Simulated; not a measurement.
# Lattice dynamics of Lu2Ti2O7 (Fd-3m), part 3 of 3

Aim: the vibrations of Lu2Ti2O7 (Fd-3m), their spectra, and whether the structure is stable.

DFT PBEsol, scalar-relativistic, plane waves, PAW; PAW set soft_1.

So far. Step 3 (Relaxing to small forces for the phonons): The largest force component left is 0.14 meV/Å and the pressure is 0.000 GPa, within the tolerances set. The cell now holds 11.24 Å³/atom. Step 4 (Modes at Γ): Before it was imposed, the acoustic sum rule was missed by 6.6e-5 eV/Å² and the charge sum rule by 0.0052 e. Small misses are needed for a sound result but don't prove that mesh and cutoff are converged. The relaxed cell has a = 9.964 Å (conventional setting).

### Step 5. The dispersion

Stability and thermal properties need the whole zone. Linear response on a 2×2×2 q mesh gives force constants as far as a supercell of that size would, and the tensors from the zone-centre run are typed in so that the long-range dipole term is interpolated apart.

Input file input.yaml:

```yaml
crystal:
  lattice:
    - [0.0, 4.9819930367, 4.9819930367]
    - [4.9819930367, 0.0, 4.9819930367]
    - [4.9819930367, 4.9819930367, 0.0]
  atoms:
    - { symbol: Lu, position: [0.625, 0.625, 0.125] }
    - { symbol: Lu, position: [0.625, 0.125, 0.625] }
    - { symbol: Lu, position: [0.125, 0.625, 0.625] }
    - { symbol: Lu, position: [0.625, 0.625, 0.625] }
    - { symbol: Ti, position: [0.125, 0.125, 0.625] }
    - { symbol: Ti, position: [0.125, 0.625, 0.125] }
    - { symbol: Ti, position: [0.625, 0.125, 0.125] }
    - { symbol: Ti, position: [0.125, 0.125, 0.125] }
    - { symbol: O, position: [0.75, 0.75, 0.75] }
    - { symbol: O, position: [0.5, 0.5, 0.5] }
    - { symbol: O, position: [0.0423704618, 0.4576295382, 0.0423704618] }
    - { symbol: O, position: [0.7923704618, 0.2076295382, 0.7923704618] }
    - { symbol: O, position: [0.0423704618, 0.0423704618, 0.4576295382] }
    - { symbol: O, position: [0.4576295382, 0.0423704618, 0.0423704618] }
    - { symbol: O, position: [0.0423704618, 0.4576295382, 0.4576295382] }
    - { symbol: O, position: [0.4576295382, 0.4576295382, 0.0423704618] }
    - { symbol: O, position: [0.4576295382, 0.0423704618, 0.4576295382] }
    - { symbol: O, position: [0.2076295382, 0.7923704618, 0.7923704618] }
    - { symbol: O, position: [0.7923704618, 0.2076295382, 0.2076295382] }
    - { symbol: O, position: [0.2076295382, 0.7923704618, 0.2076295382] }
    - { symbol: O, position: [0.7923704618, 0.7923704618, 0.2076295382] }
    - { symbol: O, position: [0.2076295382, 0.2076295382, 0.7923704618] }
kpoints:
  mp_grid: { grid: [4, 4, 4] }
hamiltonian:
  xc: pbesol
  pseudopotentials: { kind: paw, paw: { folder: soft_1 }, xc_functional: pbe }
scf:
  occupations: { method: fixed }
output:
  eigenvalues: true
phonons:
  method: dfpt
  qmesh: [2, 2, 2]
  temperatures: { t_max: 1000, t_step: 50 }
  qpath:
    path:
      - [[0.0, 0.0, 0.0], [0.5, 0.0, 0.5], [0.5, 0.25, 0.75], [0.375, 0.375, 0.75], [0.0, 0.0, 0.0], [0.5, 0.5, 0.5], [0.625, 0.25, 0.625], [0.5, 0.25, 0.75], [0.5, 0.5, 0.5], [0.375, 0.375, 0.75]]
      - [[0.625, 0.25, 0.625], [0.5, 0.0, 0.5]]
    npoints: 10
  non_analytic_term:
    high_frequency_dielectric_tensor: [[6.1003, 0.0, 0.0], [0.0, 6.1003, 0.0], [0.0, 0.0, 6.1003]]
    born_effective_charges:
      - { species: Lu, tensor: [[3.9498, -0.0362, 0.0362], [-0.0362, 3.9498, 0.0362], [0.0362, 0.0362, 3.9498]] }
      - { species: Lu, tensor: [[3.9498, 0.0362, -0.0362], [0.0362, 3.9498, 0.0362], [-0.0362, 0.0362, 3.9498]] }
      - { species: Lu, tensor: [[3.9498, 0.0362, 0.0362], [0.0362, 3.9498, -0.0362], [0.0362, -0.0362, 3.9498]] }
      - { species: Lu, tensor: [[3.9498, -0.0362, -0.0362], [-0.0362, 3.9498, -0.0362], [-0.0362, -0.0362, 3.9498]] }
      - { species: Ti, tensor: [[6.6799, -0.1836, 0.1836], [-0.1836, 6.6799, 0.1836], [0.1836, 0.1836, 6.6799]] }
      - { species: Ti, tensor: [[6.6799, 0.1836, -0.1836], [0.1836, 6.6799, 0.1836], [-0.1836, 0.1836, 6.6799]] }
      - { species: Ti, tensor: [[6.6799, 0.1836, 0.1836], [0.1836, 6.6799, -0.1836], [0.1836, -0.1836, 6.6799]] }
      - { species: Ti, tensor: [[6.6799, -0.1836, -0.1836], [-0.1836, 6.6799, -0.1836], [-0.1836, -0.1836, 6.6799]] }
      - { species: O, tensor: [[-2.647, 0.0, 0.0], [0.0, -2.647, 0.0], [0.0, 0.0, -2.647]] }
      - { species: O, tensor: [[-2.647, 0.0, 0.0], [0.0, -2.647, 0.0], [0.0, 0.0, -2.647]] }
      - { species: O, tensor: [[-3.3946, 0.0, -1.4852], [0.0, -2.5171, 0.0], [-1.4852, 0.0, -3.3946]] }
      - { species: O, tensor: [[-3.3946, 0.0, 1.4852], [0.0, -2.5171, 0.0], [1.4852, 0.0, -3.3946]] }
      - { species: O, tensor: [[-3.3946, -1.4852, 0.0], [-1.4852, -3.3946, 0.0], [0.0, 0.0, -2.5171]] }
      - { species: O, tensor: [[-2.5171, 0.0, 0.0], [0.0, -3.3946, -1.4852], [0.0, -1.4852, -3.3946]] }
      - { species: O, tensor: [[-2.5171, 0.0, 0.0], [0.0, -3.3946, 1.4852], [0.0, 1.4852, -3.3946]] }
      - { species: O, tensor: [[-3.3946, 1.4852, 0.0], [1.4852, -3.3946, 0.0], [0.0, 0.0, -2.5171]] }
      - { species: O, tensor: [[-3.3946, 0.0, 1.4852], [0.0, -2.5171, 0.0], [1.4852, 0.0, -3.3946]] }
      - { species: O, tensor: [[-2.5171, 0.0, 0.0], [0.0, -3.3946, 1.4852], [0.0, 1.4852, -3.3946]] }
      - { species: O, tensor: [[-2.5171, 0.0, 0.0], [0.0, -3.3946, -1.4852], [0.0, -1.4852, -3.3946]] }
      - { species: O, tensor: [[-3.3946, 0.0, -1.4852], [0.0, -2.5171, 0.0], [-1.4852, 0.0, -3.3946]] }
      - { species: O, tensor: [[-3.3946, 1.4852, 0.0], [1.4852, -3.3946, 0.0], [0.0, 0.0, -2.5171]] }
      - { species: O, tensor: [[-3.3946, -1.4852, 0.0], [-1.4852, -3.3946, 0.0], [0.0, 0.0, -2.5171]] }
    source: "zone-centre run at this cell"
```

Started as:

```sh
$ dft run input.yaml --threads 16 --pin off --max-ram 61440MiB --backend cuda --events-out ev --progress --plain --runs-dir out --max-vram 78GiB
```

Numbers of over 12 decimals in the logs are rounded to 6 here.

Output:

```text
Warning: phonons: the dynamical matrix that this run interpolates holds no multipole term above the dipole-dipole one, and a site of this crystal is no centre of inversion, so its interpolated transverse optical and acoustic branches and sound speeds can stay off near Gamma, and the density of states and the thermodynamics with them. What a run solves at a wave vector of phonons.qpoints, Gamma apart, where the deck admits one, is free of this, and under fd what a larger phonons.supercell samples
[...]
Crystal: 22 atoms, lattice volume = 247.309 Å³
Basis set: ecut = 420 eV, 4909 PW (Γ), exchange–correlation on 96×96×96 points (8 copies of the dense FFT grid, shifted against one another)
Bands: 140, of which v1, the nominal top of the filled ones, is band 116 counted from 1 (115 counted from 0)
Symmetry: 48 space group operations
k-points: 8 of 64
[...]
SCF iter   1: F=—  HF=-76245.785005 eV  |F-HF|=—  |Δ(HF+E_count)|=         —  Δρ=1.03e-1  dr2=4.11e1  ethr=3.10e-3  ⟨swp⟩=4.9  Hψ=3969  notcnv=0  defer=151
[...]
SCF iter   6: F=—  HF=-76234.131745 eV  |F-HF|=—  |Δ(HF+E_count)|=   5.48e-3  Δρ=3.19e-3  dr2=2.46e-2  ethr=2.06e-5  ⟨swp⟩=4.4  Hψ=2334  notcnv=0  defer=173
[...]
SCF iter  16: F=—  HF=-76234.129725 eV  |F-HF|=—  |Δ(HF+E_count)|=  1.46e-11  Δρ=1.14e-7  dr2=2.97e-11  ethr=1.00e-12  ⟨swp⟩=2.0  Hψ=1216  notcnv=0  defer=139
SCF iter  17: F=—  HF=-76234.129725 eV  |F-HF|=—  |Δ(HF+E_count)|=  4.37e-11  Δρ=8.85e-8  dr2=1.73e-11  ethr=1.00e-12  ⟨swp⟩=20.6  Hψ=10995  notcnv=0
[...]
SCF 1 converged in 18 iterations: F = -76234.129725 eV  dr2 = 4.18e-12
[...]
SCF converged after 18 iterations
[...]
--- Phonons (Γ-DFPT): 5 representative perturbations + reference (Σ response iterations 35) ---
  ASR residual: 3.062e-5 → 0.000e0 eV/Å²; symmetrization residual: 2.607e-10 eV/Å²
  ASR residual per site (eV/Å²): 6.72e-6 6.72e-6 6.72e-6 6.72e-6 1.34e-5 1.34e-5 1.34e-5 1.34e-5 3.06e-5 3.06e-5 2.83e-5 2.83e-5 2.83e-5 2.83e-5 2.83e-5 2.83e-5 2.83e-5 2.83e-5 2.83e-5 2.83e-5 2.83e-5 2.83e-5
  Γ frequencies (cm⁻¹): -29.24 -29.24 -29.24 -26.05 -26.05 -26.05 0.00 0.00 0.00 42.83 42.83 42.83 45.29 45.29 71.67 71.67 71.67 137.14 137.14 137.14 159.52 159.52 201.12 201.12 201.12 221.11 251.99 251.99 251.99 289.40 289.40 289.40 299.44 299.44 299.44 323.79 323.79 351.06 371.43 371.43 371.43 386.01 427.48 427.48 427.48 439.78 439.78 439.78 472.61 472.61 498.00 531.31 531.31 531.31 556.51 556.51 556.51 564.45 564.45 564.45 598.19 598.19 598.19 787.20 787.20 787.20
--- Phonons (arbitrary-q DFPT): 3 irreducible q on the 2×2×2 mesh ---
  q = [0.0000, 0.0000, 0.0000] (star 1, of the zone-centre solve; hermiticity 3.57e-11, symmetrization 6.48e-12): -29.24 -29.24 -29.24 -26.05 -26.05 -26.05 0.00 0.00 0.00 42.83 42.83 42.83 45.29 45.29 71.67 71.67 71.67 137.14 137.14 137.14 159.52 159.52 201.12 201.12 201.12 221.11 251.99 251.99 251.99 289.40 289.40 289.40 299.44 299.44 299.44 323.79 323.79 351.06 371.43 371.43 371.43 386.01 427.48 427.48 427.48 439.78 439.78 439.78 472.61 472.61 498.00 531.31 531.31 531.31 556.51 556.51 556.51 564.45 564.45 564.45 598.19 598.19 598.19 787.20 787.20 787.20
  q = [0.0000, 0.0000, -0.5000] (star 4, 11 solved perturbations in 240 linear systems a pass and spin channel, the states on 13 of 64 k-point pairs; hermiticity 5.36e-11, symmetrization 5.60e-12): -23.32 -23.32 -21.28 38.21 38.57 38.57 42.06 42.06 57.68 57.68 81.84 98.92 98.92 145.68 153.25 153.25 156.62 156.62 184.05 188.72 188.72 201.03 207.22 217.61 217.61 244.92 259.83 272.34 272.34 282.21 282.21 282.72 311.97 311.97 321.18 354.89 358.57 358.57 365.03 365.03 368.44 383.10 383.10 403.91 431.34 431.34 452.28 454.85 454.85 470.19 470.19 470.47 550.66 557.60 575.47 575.47 585.42 587.03 587.03 596.40 597.72 597.72 690.06 793.28 793.28 804.07
[...]
sum rule: each row above includes the acoustic sum rule's correction from the zone centre's row sums; it moved no ω² by more than (0.72 cm⁻¹)²
  mesh force constants: q→R imaginary residual 1.16e-17; ASR residual 3.062e-5 → 0.000e0 eV/Å²; symmetrization residual 2.487e-14 eV/Å²
  interpolated dispersion: 103 rows × 66 modes
  density of states and harmonic sums: on the 12×12×12 q-mesh, interpolated from the force constants of a 2×2×2 supercell (with the dipole–dipole term of supplied tensors)
  largest difference from the sums on the solved wave vectors: F 4.72e-1 eV, S 6.49e-4 and C_V 1.76e-4 eV/K
  zero-point energy: 1.336624 eV/cell   skipped modes (ω ≤ 0): 119, of them read as no rigid motion or as one in doubt: 116 (1.325e0 modes/cell left out, lowest -34.32 cm⁻¹)   left out of the sums: 2.01e-2 of the cell's modes: C_V's classical limit lies that fraction below 3 k_B per atom; for a crystal, a wire or a layer, F and S can be off by more, and a phonons.interpolated_qmesh denser along its periods is the remedy for the sampling
```

Elapsed: 9.8 s, on 1 × NVIDIA GB200 with 16 threads of Arm Neoverse V2, shared host; peak memory 2.8 GiB.

Numbers from this step:

- sum-rule residual before enforcement: 3.06e-5 eV/Å²
- lowest frequency on the path: -34.32 cm⁻¹
- highest frequency on the path or at a solved wavevector: 815.2 cm⁻¹
- lowest optical zone-centre mode: -29.24 cm⁻¹
- lowest mode on the q mesh (acoustic modes at Γ apart): -29.24 cm⁻¹

Frequencies (cm⁻¹) solved at each irreducible wavevector; negative means imaginary. Frequencies by wavevector, by row:

```tsv
q in reciprocal lattice units	star	mode 1	mode 2	mode 3	mode 4	mode 64	mode 65	mode 66
0 0 0	1	-29.2	-29.2	-29.2	-26.1	787.2	787.2	787.2
0 0 -0.5	4	-23.3	-23.3	-21.3	38.2	793.3	793.3	804.1
0 -0.5 -0.5	3	-19.4	-19.4	22.8	22.8	749.2	803.7	803.7
```

Interpolated from a 2×2×2 q mesh, with the LO-TO term (at Γ the limit along the path; where Γ stands inside the path, tables give the limit on arrival). Phonon branches along the path, in cm⁻¹:

```tsv
point	branch 1	branch 2	branch 3	branch 4	branch 63	branch 64	branch 65	branch 66
Γ	-29	-29	-26	-26	712	787	787	787
halfway	-34	-34	-15	17	717	780	795	795
X	-19	-19	23	23	749	749	804	804
halfway	18	18	31	31	744	744	807	807
W	21	21	32	32	740	740	809	809
halfway	14	25	31	32	730	752	804	812
K	-12	18	28	29	727	757	801	814
halfway	-22	13	24	28	704	782	791	804
Γ	-29	-29	-26	-26	712	787	787	787
halfway	-24	-23	-23	24	702	790	790	796
L	-23	-23	-21	38	690	793	793	804
halfway	-17	8	26	34	703	776	796	812
U	-12	18	28	29	727	757	801	814
halfway	14	25	31	32	730	752	804	812
W	21	21	32	32	740	740	809	809
halfway	-14	26	27	36	707	772	798	813
L	-23	-23	-21	38	690	793	793	804
halfway	-17	8	26	34	703	776	796	812
K	-12	18	28	29	727	757	801	814
jump to U	-12	18	28	29	727	757	801	814
halfway	-18	19	22	30	742	751	803	808
X	-19	-19	23	23	749	749	804	804
```

The phonon density of states has structure finer than the step of the table below, so its rows give means over 50 cm⁻¹, whole bins alone (the curve runs from -35 to 815 cm⁻¹). Peaks (cm⁻¹: height): 45.0: 0.241, 105.0: 0.147, 285.0: 0.150, 365.0: 0.190, 465.0: 0.204, 575.0: 0.238, 595.0: 0.208.

Tetrahedra on a 12×12×12 mesh, mean over bins of 10 cm-1. Interpolated from a 2×2×2 q mesh. Table of phonon density of states by wavenumber; means over each step:

wavenumber (cm⁻¹), phonon density of states (1/cm⁻¹/cell) and a bar:
```
        0      0.052 ############
       50      0.118 ###########################
      100      0.083 ###################
      150      0.113 ##########################
      200      0.117 ##########################
      250      0.087 ####################
      300      0.109 #########################
      350      0.133 ##############################
      400      0.078 ##################
      450      0.123 ############################
      500      0.022 #####
      550      0.076 #################
      600      0.125 ############################
      650      0.000 
      700      0.016 ####
      750      0.014 ###
```

The partial phonon density of states has structure finer than the step of the table below, so its rows give means over 50 cm⁻¹, whole bins alone (the curve runs from -44.1 to 849 cm⁻¹). Peaks (cm⁻¹: height): Lu -16.0: 0.0428, 40.2: 0.168, 102.0: 0.0815; O 197.5: 0.0878, 281.8: 0.114, 360.5: 0.107, 433.5: 0.105, 467.2: 0.13, 579.6: 0.184, 596.5: 0.188; Ti 45.8: 0.0283, 118.9: 0.0303, 158.2: 0.0378, 293.0: 0.0311, 360.5: 0.0642, 461.6: 0.0242, 579.6: 0.0185.

Phonopy on the run's constants, 11x11x11 mesh, Gaussian sigma 6.4 cm-1. Interpolated from a 2×2×2 q mesh. Partial phonon density of states against wavenumber; means over each step; values in 1/cm⁻¹/cell:

```tsv
wavenumber (cm⁻¹)	Lu	O	Ti
0	0.0400	3.5e-4	0.0108
50	0.0954	0.00152	0.0209
100	0.0452	0.0187	0.0185
150	0.0207	0.0655	0.0264
200	0.0176	0.0726	0.0257
250	0.00734	0.0611	0.0195
300	0.00237	0.0823	0.0244
350	0.00286	0.0872	0.0408
400	0.00105	0.0660	0.0127
450	0.00180	0.101	0.0173
500	2.8e-4	0.0202	0.00434
550	3.9e-4	0.0727	0.00443
600	6.0e-4	0.116	0.00649
650	0	1.7e-5	5.5e-7
700	2.7e-4	0.0142	0.00177
750	8.3e-5	0.0135	9.6e-4
800	6.1e-5	0.0467	0.00205
```

Symmetry leaves 3 wavevectors to solve. The lowest mode among them, the acoustic zeros apart, lies at Γ and is imaginary, 29.2i cm⁻¹, so the energy falls along it. Between them the interpolated path dips to 34i cm⁻¹.

### Step 6. Isotope substitution, element O, natural mass 15.999 amu

An isotope changes the mass and not the force constants, so no new electronic calculation is needed; the shifts show which modes move this element.

The same force constants with the mass of O changed from 15.999 to 17.999 u (phonopy, no LO-TO term). Both lists are sorted by frequency; levels can cross, so a row need not hold one and the same mode. Modes under 3 cm⁻¹ are left out. Isotope shifts, by row, the first 40 of 60 rows:

```tsv
q	rank	natural mass (cm⁻¹)	changed mass (cm⁻¹)
0 0 0	1	-29.24	-29.11
0 0 0	2	-29.24	-29.11
0 0 0	3	-29.24	-29.11
0 0 0	4	-26.05	-26.04
0 0 0	5	-26.05	-26.04
0 0 0	6	-26.05	-26.04
0 0 0	10	42.83	42.81
0 0 0	11	42.83	42.81
0 0 0	12	42.83	42.81
0 0 0	13	45.29	45.19
0 0 0	14	45.29	45.19
0 0 0	15	71.67	70.35
0 0 0	16	71.67	70.35
0 0 0	17	71.67	70.35
0 0 0	18	137.1	132
0 0 0	19	137.1	132
0 0 0	20	137.1	132
0 0 0	21	159.5	152.4
0 0 0	22	159.5	152.4
0 0 0	23	201.1	192.5
0 0 0	24	201.1	192.5
0 0 0	25	201.1	192.5
0 0 0	26	221.1	219.1
0 0 0	27	252	237.6
0 0 0	28	252	237.6
0 0 0	29	252	237.6
0 0 0	30	289.4	272.9
0 0 0	31	289.4	272.9
0 0 0	32	289.4	272.9
0 0 0	33	299.4	282.3
0 0 0	34	299.4	282.3
0 0 0	35	299.4	282.3
0 0 0	36	323.8	305.3
0 0 0	37	323.8	305.3
0 0 0	38	351.1	334.5
0 0 0	39	371.4	364.1
0 0 0	40	371.4	364.1
0 0 0	41	371.4	364.1
0 0 0	42	386	385.6
0 0 0	43	427.5	404.2
```

A mode of this element alone would shift by -5.72 %.

### Step 7. Isotope substitution, element Ti, natural mass 47.867 amu

The same for Ti, from 47.87 to 49.94 u.

The same force constants with the mass of Ti changed from 47.867 to 49.945 u (phonopy, no LO-TO term). Both lists are sorted by frequency; levels can cross, so a row need not hold one and the same mode. Modes under 3 cm⁻¹ are left out. Isotope shifts, by row, the first 40 of 60 rows:

```tsv
q	rank	natural mass (cm⁻¹)	changed mass (cm⁻¹)
0 0 0	1	-29.24	-28.74
0 0 0	2	-29.24	-28.74
0 0 0	3	-29.24	-28.74
0 0 0	4	-26.05	-25.99
0 0 0	5	-26.05	-25.99
0 0 0	6	-26.05	-25.99
0 0 0	10	42.83	42.03
0 0 0	11	42.83	42.03
0 0 0	12	42.83	42.03
0 0 0	13	45.29	45.27
0 0 0	14	45.29	45.27
0 0 0	15	71.67	71.63
0 0 0	16	71.67	71.63
0 0 0	17	71.67	71.63
0 0 0	18	137.1	137.1
0 0 0	19	137.1	137.1
0 0 0	20	137.1	137.1
0 0 0	21	159.5	158.8
0 0 0	22	159.5	158.8
0 0 0	23	201.1	201
0 0 0	24	201.1	201
0 0 0	25	201.1	201
0 0 0	26	221.1	221.1
0 0 0	27	252	252
0 0 0	28	252	252
0 0 0	29	252	252
0 0 0	30	289.4	289.4
0 0 0	31	289.4	289.4
0 0 0	32	289.4	289.4
0 0 0	33	299.4	299.4
0 0 0	34	299.4	299.4
0 0 0	35	299.4	299.4
0 0 0	36	323.8	323.8
0 0 0	37	323.8	323.8
0 0 0	38	351.1	350.9
0 0 0	39	371.4	366.1
0 0 0	40	371.4	366.1
0 0 0	41	371.4	366.1
0 0 0	42	386	378.2
0 0 0	43	427.5	427.5
```

A mode of this element alone would shift by -2.10 %.

### Step 8. Results

| Property | Result |
| --- | --- |
| space group after relaxation (within 0.01 Å) | Fd-3m |
| volume per atom | 11.2 Å³ |
| gap on the k-mesh | 2.58 eV |
| highest optical mode at the zone centre (no LO-TO term) | 787 cm⁻¹ |
| top of the zone-centre spectrum with the field | 787 cm⁻¹ |
| lowest optical zone-centre mode | -29.2 cm⁻¹ |
| mean high-frequency dielectric constant | 6.10 |
| largest Born charge (third of the trace) | 6.68 e |
| lowest mode on the q mesh (acoustic modes at Γ apart) | -29.2 cm⁻¹ |
| highest frequency on the path or at a solved wavevector | 815 cm⁻¹ |
| imaginary modes on the 2×2×2 q mesh | yes |

**Reading.** Modes are clearly imaginary (beyond 10i cm⁻¹) at 3 of the 3 irreducible wavevectors, most at Γ (29.2i cm⁻¹), so this structure is not a minimum of the energy. Without the field, the optical modes at Γ span -29 to 787 cm⁻¹ (negative means imaginary). The highest mode in this list at Γ, 787.2 cm⁻¹, is mostly motion of O (100 % of the kinetic energy). The macroscopic field leaves the top of the zone-centre spectrum where it is. Among the real modes, the strongest infrared line is at 371 cm⁻¹. Averaged over orientations, the strongest Raman line at 532 nm and 300 K is at 299 cm⁻¹. The program warns that the interpolation holds no quadrupole term, so branches close to Γ can be off in this crystal. Spin-orbit coupling is left out, which can matter for the heavy elements here. The PAW files were made for PBE and serve the other functionals too. These are harmonic frequencies at zero temperature: anharmonic shifts, linewidths and thermal expansion are left out.

Calculation against experiment:

| quantity | measured | PBEsol, PAW; PAW set soft_1 |
| --- | --- | --- |
| Raman mode, Eg (N7) (cm⁻¹) | 336 | 324 (-3.6 %) |
| Raman mode, A1g (N9) (cm⁻¹) | 520 | 498 (-4.2 %) |

Measured values from arxiv:0812.0026 (2008).

**Verdict.** The Raman mode is off by -3.6 %: fair agreement. The Raman mode is off by -4.2 %: fair agreement. The grades are ours: good and fair within 3 and 7 % for the Raman mode. 3 further measured lines are left out: they lack a usable label, or no computed mode of their label or degeneracy could be paired (by label, or within 15 % without labels). Zero-point motion and thermal expansion (measured at up to 12 K) are not in the computed Raman mode.

[Logs are printed without paths, hosts, clocks, repeated set-up lines and the standing remarks that a program may print on its own settings, such as how far it seeks lower states.]

[Hosts, paths, dates, database ids (printed as entryN), source tags and the programs' standing remarks are cut or masked in the printed files.]
